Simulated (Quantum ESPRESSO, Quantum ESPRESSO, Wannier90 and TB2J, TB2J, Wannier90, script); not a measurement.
# FePt: do exchange couplings predict the energies of magnetic orders?

Aim: exchange couplings of FePt from a Wannier model, and a test of them on the energies of other orders.

Method: PBE, plane waves, collinear spins, in Quantum ESPRESSO, Wannier90 and TB2J.

## 1. Starting point

The structure is tetragonal, space group P4/mmm (No. 123). The conventional cell has a = 2.724 Å, b = 2.724 Å, c = 3.720 Å, α = 90.00°, β = 90.00°, γ = 90.00°. Nearest to Fe lie 8 Pt at 2.68 Å and 4 Fe at 2.72 Å. Nearest to Pt lie 8 Fe at 2.68 Å and 4 Pt at 2.72 Å. Farther neighbours are not listed.

The cell is taken from the Crystallography Open Database. 

## 2. Self-consistent run

Isotropic couplings come from the two spin channels of a collinear state, so this run has no spin–orbit coupling. It also sets the energy scale for the windows.

Starting order: parallel moments.

Input file scf.in:

```
&control
  calculation = 'scf', prefix = 'w', outdir = './tmp', pseudo_dir = './pseudo'
/
&system
  ibrav = 0, nat = 2, ntyp = 2
  ecutwfc = 92
  occupations = 'smearing', smearing = 'mv', degauss = 0.009996
  nbnd = 29
  nspin = 2
  starting_magnetization(1) = 0.262
/
&electrons
  conv_thr = 1e-09, mixing_beta = 0.4, mixing_mode = 'plain', electron_maxstep = 100
/
CELL_PARAMETERS angstrom
 2.72350000 0.00000000 0.00000000
 0.00000000 2.72350000 0.00000000
 0.00000000 0.00000000 3.72000000
ATOMIC_SPECIES
 Fe 1.0 Fe.upf
 Pt 1.0 Pt.upf
ATOMIC_POSITIONS crystal
 Fe 0.00000000 0.00000000 0.00000000
 Pt 0.50000000 0.50000000 0.50000000
K_POINTS automatic
 8 8 6 0 0 0
```

On the command line:

```sh
$ OMP_NUM_THREADS=1 mpirun -n 4 pw.x -nk 4 -in scf.in > scf.out
```

Numbers of over 12 decimals in the logs are rounded to 6 here.

Log:

```text
[excerpt: banner, timings and solver notes left out]
Program PWSCF v.7.5 starts
     bravais-lattice index     =            0
     lattice parameter (alat)  =       5.1467  a.u.
     unit-cell volume          =     186.2063 (a.u.)^3
     number of atoms/cell      =            2
     number of atomic types    =            2
     number of electrons       =        34.00
     number of Kohn-Sham states=           29
     kinetic-energy cutoff     =      92.0000  Ry
     charge density cutoff     =     368.0000  Ry
     scf convergence threshold =      1.0E-09
     mixing beta               =       0.4000
     number of iterations used =            8  plain     mixing
     Exchange-correlation= PBE
                           (   1   4   3   4   0   0   0)
     celldm(1)=   5.146669  celldm(2)=   0.000000  celldm(3)=   0.000000
     celldm(4)=   0.000000  celldm(5)=   0.000000  celldm(6)=   0.000000
     crystal axes: (cart. coord. in units of alat)
               a(1) = (   1.000000   0.000000   0.000000 )
               a(2) = (   0.000000   1.000000   0.000000 )
               a(3) = (   0.000000   0.000000   1.365889 )
     reciprocal axes: (cart. coord. in units 2 pi/alat)
               b(1) = (  1.000000  0.000000  0.000000 )
               b(2) = (  0.000000  1.000000  0.000000 )
               b(3) = (  0.000000  0.000000  0.732124 )
     PseudoPot. # 1 for Fe read from file:
     ./pseudo/Fe.upf
     Pseudo is Norm-conserving + core correction, Zval = 16.0
     Generated using ONCVPSP code by D. R. Hamann
     PseudoPot. # 2 for Pt read from file:
     ./pseudo/Pt.upf
     Pseudo is Norm-conserving + core correction, Zval = 18.0
     Generated using ONCVPSP code by D. R. Hamann
     atomic species   valence    mass     pseudopotential
     Fe               16.00     1.00000     Fe( 1.00)
     Pt               18.00     1.00000     Pt( 1.00)
     Starting magnetic structure
     atomic species   magnetization
     Fe              0.262
     Pt              0.000
     16 Sym. Ops., with inversion, found
   Cartesian axes
     site n.     atom                  positions (alat units)
         1        Fe     tau(   1) = (   0.0000000   0.0000000   0.0000000  )
         2        Pt     tau(   2) = (   0.5000000   0.5000000   0.6829447  )
     number of k points=    60  Marzari-Vanderbilt smearing, width (Ry)=  0.0100
[... cut ...]
     total energy              =    -511.90246033 Ry
     estimated scf accuracy    <       0.00000015 Ry
     total magnetization       =     3.39 Bohr mag/cell
     absolute magnetization    =     3.57 Bohr mag/cell
     iteration # 11     ecut=    92.00 Ry     beta= 0.40
     total energy              =    -511.90246035 Ry
     estimated scf accuracy    <          2.4E-09 Ry
     total magnetization       =     3.39 Bohr mag/cell
     absolute magnetization    =     3.57 Bohr mag/cell
     iteration # 12     ecut=    92.00 Ry     beta= 0.40
     total energy              =    -511.90246035 Ry
     estimated scf accuracy    <          1.1E-09 Ry
     total magnetization       =     3.39 Bohr mag/cell
     absolute magnetization    =     3.57 Bohr mag/cell
     iteration # 13     ecut=    92.00 Ry     beta= 0.40
     Magnetic moment per site  (integrated on atomic sphere of radius R)
     atom   1 (R=0.406)  charge= 14.7142  magn=  3.0472
     atom   2 (R=0.406)  charge= 15.8041  magn=  0.4105
     End of self-consistent calculation
     Number of k-points >= 100: set verbosity='high' to print the bands.
     the Fermi energy is    20.6301 ev
!    total energy              =    -511.90246035 Ry
     estimated scf accuracy    <          6.6E-11 Ry
     smearing contrib. (-TS)   =       0.00020882 Ry
     internal energy E=F+TS    =    -511.90266917 Ry
     The total energy is F=E-TS. E is the sum of the following terms:
     one-electron contribution =    -162.52864903 Ry
     hartree contribution      =     102.79201778 Ry
     xc contribution           =     -83.19002221 Ry
     ewald contribution        =    -368.97601571 Ry
     total magnetization       =     3.39 Bohr mag/cell
     absolute magnetization    =     3.57 Bohr mag/cell
     convergence has been achieved in  13 iterations
     XML data file, charge density, pseudopotentials, collected wavefunctions
     Called by init_run:
     Called by electrons:
     Called by c_bands:
     Called by *egterg:
     Called by h_psi:
                                        0.00s GPU  (    1266 calls)
     General routines
     Parallel routines
=------------------------------------------------------------------------------=
   JOB DONE.
=------------------------------------------------------------------------------=
=------------------------------------------------------------------------------=
   JOB DONE.
=------------------------------------------------------------------------------=
```

The job ended after 26 s (4 MPI ranks of Intel Xeon at 2.60GHz (Ice Lake), shared host).

Numbers from this step:

* Fermi energy: 20.63 eV
* magnetization: 3.39 μB
* absolute magnetization: 3.57 μB

Spin moment in the sphere by atom:

| atom | spin moment in the sphere (μB) |
| --- | --- |
| Fe1 | 3.05 |
| Pt2 | 0.41 |

The run ends ferromagnetic, in the typed pattern.

## 3. Non-self-consistent run

This interface needs every point of a uniform mesh, without symmetry, and many empty states for the outer window.

Input file nscf.in:

```
&control
  calculation = 'nscf', prefix = 'w', outdir = './tmp', pseudo_dir = './pseudo', verbosity = 'low'
/
&system
  ibrav = 0, nat = 2, ntyp = 2
  ecutwfc = 92
  occupations = 'smearing', smearing = 'mv', degauss = 0.009996
  nbnd = 46
  nspin = 2
  starting_magnetization(1) = 0.262
  nosym = .true., noinv = .true.
/
&electrons
  conv_thr = 1e-09, mixing_beta = 0.4, mixing_mode = 'plain', electron_maxstep = 100, diago_full_acc = .true.
/
CELL_PARAMETERS angstrom
 2.72350000 0.00000000 0.00000000
 0.00000000 2.72350000 0.00000000
 0.00000000 0.00000000 3.72000000
ATOMIC_SPECIES
 Fe 1.0 Fe.upf
 Pt 1.0 Pt.upf
ATOMIC_POSITIONS crystal
 Fe 0.00000000 0.00000000 0.00000000
 Pt 0.50000000 0.50000000 0.50000000
K_POINTS crystal
100
 0.0000000000 0.0000000000 0.0000000000 0.01000000
 0.0000000000 0.0000000000 0.2500000000 0.01000000
 0.0000000000 0.0000000000 0.5000000000 0.01000000
 ... (the rest of the uniform mesh)
```

On the command line:

```sh
$ OMP_NUM_THREADS=1 mpirun -n 4 pw.x -nk 4 -in nscf.in > nscf.out
```

Log:

```text
[excerpt: banner, timings and solver notes left out]
[banner, memory and clock lines left out]
     bravais-lattice index     =            0
     lattice parameter (alat)  =       5.1467  a.u.
     unit-cell volume          =     186.2063 (a.u.)^3
     number of atoms/cell      =            2
     number of atomic types    =            2
     number of electrons       =        34.00
     number of Kohn-Sham states=           46
     kinetic-energy cutoff     =      92.0000  Ry
     charge density cutoff     =     368.0000  Ry
[...]
new r_m :   0.4055 (alat units)  2.0870 (a.u.) for type    2
     The potential is recalculated from file :
     ./tmp/w.save/charge-density
     Starting wfcs are   20 randomized atomic wfcs +   26 random wfcs
     Band Structure Calculation
     End of band structure calculation
     Number of k-points >= 100: set verbosity='high' to print the bands.
     the Fermi energy is    20.6329 ev
     (compare with:    20.6301 eV, computed in scf)
     XML data file, pseudopotentials, collected wavefunctions
                                        0.00s GPU  (    1732 calls)
                                        0.00s GPU  (    1732 calls)
```

Wall time 41 s (4 MPI ranks).

## 4. The interface to Wannier90, spin up

Overlaps and projections are written for Wannier90; the same call with spin_component = 'down' serves the other channel.

Input file pw2wan.in:

```
&inputpp
  outdir = './tmp', prefix = 'w', seedname = 'w_up'
  write_mmn = .true., write_amn = .true., spin_component = 'up'
/
```

On the command line:

```sh
$ OMP_NUM_THREADS=1 mpirun -n 4 pw2wannier90.x -in pw2wan.in > pw2wannier90_up.out
```

Log:

```text
[excerpt: banner, timings and solver notes left out]
[banner, memory and clock lines left out]
     Reading nscf_save data
     ./tmp/w.save/
     IMPORTANT: XC functional enforced from input :
     Exchange-correlation= PBE
                           (   1   4   3   4   0   0   0)
     Any further DFT definition will be discarded
     Please, verify this is what you really want
     Reading collected, re-writing distributed wavefunctions
      Spin CASE ( up )
  Wannier mode is: standalone
  -----------------
  *** Reading nnkp
  -----------------
[...]
[... cut ...]
    0.500000    0.500000    0.682945  2  4  1    1.000000
    0.500000    0.500000    0.682945  2  5  1    1.000000
  Reading data about k-point neighbours
  All neighbours are found
  Opening pp-files
  *** Compute  A projections
  Number of local k points =      200
  AMN calculated
  ---------------
  *** Compute  M
  ---------------
  Number of local k points =      200
  MMN calculated
  *** Orbital terms are not computed
  *** SHC terms are not computed
  ----------------
  *** Write bands
  ----------------
  *** Plot info is not printed
  *** Parity info is not printed
  ------------
  *** Stop pp
  ------------
     Internal routines:
     Internal routines:
```

It took 12 s on 4 MPI ranks; 48 s of CPU time.

## 5. Wannier90, spin up

The subspace is chosen for smoothness across the zone with the frozen states kept; with no localisation steps the functions are the projections of the trial orbitals on that subspace.

Input file w_up.win:

```
num_wann = 18
num_bands = 38
exclude_bands = 1-8
dis_win_max = 66.37
dis_froz_max = 23.63
dis_num_iter = 200
dis_conv_tol = 1e-7
dis_mix_ratio = 0.8
num_iter = 0
conv_tol = 1e-6
conv_window = 4
num_print_cycles = 50
guiding_centres = true
write_hr = true
write_xyz = true
begin projections
f=0.000000,0.000000,0.000000:s;p;d
f=0.500000,0.500000,0.500000:s;p;d
end projections
begin unit_cell_cart
ang
 2.72350000 0.00000000 0.00000000
 0.00000000 2.72350000 0.00000000
 0.00000000 0.00000000 3.72000000
end unit_cell_cart
begin atoms_frac
Fe 0.00000000 0.00000000 0.00000000
Pt 0.50000000 0.50000000 0.50000000
end atoms_frac
mp_grid = 5 5 4
begin kpoints
 0.0000000000 0.0000000000 0.0000000000
 0.0000000000 0.0000000000 0.2500000000
 0.0000000000 0.0000000000 0.5000000000
 ... (the rest of the uniform mesh)
end kpoints
```

On the command line:

```sh
$ OMP_NUM_THREADS=1 mpirun -n 4 wannier90.x w_up > wannier90_up.out
```

Log:

```text
[excerpt: banners, tables of k-points and intermediate centres left out]
                                    SYSTEM
                                    ------
                              Lattice Vectors (Ang)
                    a_1     2.723500   0.000000   0.000000
                    a_2     0.000000   2.723500   0.000000
                    a_3     0.000000   0.000000   3.720000
                   Unit Cell Volume:      27.59292  (Ang^3)
                        Reciprocal-Space Vectors (Ang^-1)
                    b_1     2.307026   0.000000   0.000000
[...]
 All done: wannier90 exiting
```

This step gave:

```
gauge-invariant spread : 11.74 Å²
diagonal spread        : 0 Å²
off-diagonal spread    : 9.059 Å²
total spread           : 20.79 Å²
```

Interpolated by postw90 (geninterp) along a path through the zone, the model misses the run's bands near the Fermi energy by 39 meV r.m.s. (205 meV at most).

## 6. Wannier90, spin down

w_dn.win is the same file as w_up.win; the overlaps are those of the other spin channel.

On the command line:

```sh
$ OMP_NUM_THREADS=1 mpirun -n 4 wannier90.x w_dn > wannier90_dn.out
```

Log:

```text
[excerpt: banners, tables of k-points and intermediate centres left out]
                                    SYSTEM
                                    ------
                              Lattice Vectors (Ang)
                    a_1     2.723500   0.000000   0.000000
                    a_2     0.000000   2.723500   0.000000
                    a_3     0.000000   0.000000   3.720000
                   Unit Cell Volume:      27.59292  (Ang^3)
                        Reciprocal-Space Vectors (Ang^-1)
                    b_1     2.307026   0.000000   0.000000
[...]
 All done: wannier90 exiting
```

Hardware: 4 MPI ranks.

Read from the output:

```yaml
gauge_invariant_spread: 12.07 Å²
diagonal_spread: 0 Å²
off_diagonal_spread: 9.314 Å²
total_spread: 21.38 Å²
```

Interpolated by postw90 (geninterp) along a path through the zone, the model misses the run's bands near the Fermi energy by 13 meV r.m.s. (93 meV at most).

## 7. Couplings by TB2J, mesh 9×9×7

TB2J builds Green's functions from the two spin models and rotates the on-site exchange splitting of each magnetic atom.

On the command line:

```sh
$ OMP_NUM_THREADS=1 wann2J.py --posfile POSCAR --efermi 20.6301 --kmesh 9 9 7 --elements Fe --prefix_up w_up --prefix_down w_dn --emin -10.8 --nz 60 --rcut 8 --np 1 --output_path TB2J_results > tb2j.out
```

Log:

```text
TB2J version 0.9.22
Copyright (C) 2018-2026  TB2J group.
This software is distributed with the 2-Clause BSD License, without any warranty. For more details, see the LICENSE file delivered with this software.
Reading atomic structure from file ./POSCAR.
Reading Wannier90 hamiltonian: spin up.
Reading Wannier90 hamiltonian: spin down.
Starting to calculate exchange.
Using CPU for calculation.
starting to prepare eigenvalues and eigenvectors for 567 k-points...
Finished preparing eigenvalues and eigenvectors.
starting to prepare eigenvalues and eigenvectors for 567 k-points...
Finished preparing eigenvalues and eigenvectors.
A gap is found at -10.183435, set emin to it.
Green's function Calculation started.
All calculation finished. The results are in TB2J_results directory.
```

The first shells (meV; mean, least and largest); the sums below use all pairs:

| pair | distance (Å) | pairs | mean | least | largest |
| --- | --- | --- | --- | --- | --- |
| Fe-Fe | 2.724 | 4 | 4.28 | 4.28 | 4.28 |
| Fe-Fe | 3.720 | 2 | 4.05 | 4.05 | 4.05 |
| Fe-Fe | 3.852 | 4 | 6.72 | 6.72 | 6.72 |
| Fe-Fe | 4.610 | 8 | 1.71 | 1.70 | 1.71 |
| Fe-Fe | 5.355 | 8 | -4.17 | -4.18 | -4.16 |
| Fe-Fe | 5.447 | 4 | -1.02 | -1.02 | -1.02 |
| Fe-Fe | 6.090 | 8 | -0.511 | -0.514 | -0.507 |
| Fe-Fe | 6.596 | 8 | 0.0626 | 0.0615 | 0.0638 |

A run on the coarser mesh 5×5×5 gave 9.19 meV for the first shell, so the couplings aren't converged in the mesh.

(Part 1 of 2 ends here.)

[Logs and program files are shortened in this print: banners, set-up blocks, solver, clock and traceback lines can be left out without a mark of their own.]

[Logs are printed without paths, hosts, clocks, repeated set-up lines and the standing remarks that a program may print on its own settings, such as how far it seeks lower states.]

[Hosts, paths, dates, database ids (printed as entryN), source tags and the programs' standing remarks are cut or masked in the printed files.]

[Where a cell is said to come from a database of computed structures, the database is the Materials Project.]

[Lattice constants of own cells that a recipe calls measured were typed without a cited source.]
